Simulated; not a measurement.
Entries from a set of simulations; values are calculated unless marked as measured.

```json
{"subject": "Optical response of a layer of WS2 (model structure)", "lattice_ang": [[3.2043, 0.0, -0.0], [1.6021, 2.775, -0.0], [0.0, 0.0, 18.16]], "atoms": [["W", 0.3333, 0.3333, 0.5], ["S", 0.0, 0.0, 0.4129], ["S", 0.6667, 0.6667, 0.5871]], "method": "DFT, PBE, plane-wave PAW, default files, scalar-relativistic, independent-particle optical response without local fields (and 2 further levels or steps)", "program": "unnamed code", "settings_of_one_run": "response mesh 24×24×1, line width 0.1 eV, carrier damping 0.05 eV, cutoff 420 eV, Fermi-Dirac occupations, smearing width 0.1 eV, geometry relaxed", "cost": "3 runs, 29 s in all on 4 threads of Arm Neoverse V2, shared host (the runs of this entry)", "notes": "Values taken over the cell’s volume include its vacuum. The program’s warnings: optics band completion and optics on partly filled bands. The Fermi-Dirac width of 0.1 eV acts as an electron temperature of 1200 K in the carriers’ term. The carriers’ damping of 0.05 eV is typed, not computed; it shapes the response at the lowest energies. The run has no spin polarisation; magnetic order or correlation, untested here, could change the spectrum. Spin-orbit coupling is left out although heavy atoms are present.", "results": {"gap_on_the_path": "0 eV", "strongest_absorbance_peak": "5.11 eV", "peak_absorbance": "20.2 %"}}
```

[Logs are printed without paths, hosts, clocks, repeated set-up lines and the standing remarks that a program may print on its own settings, such as how far it seeks lower states.]

[Hosts, paths, dates, database ids (printed as entryN), source tags and the programs' standing remarks are cut or masked in the printed files.]
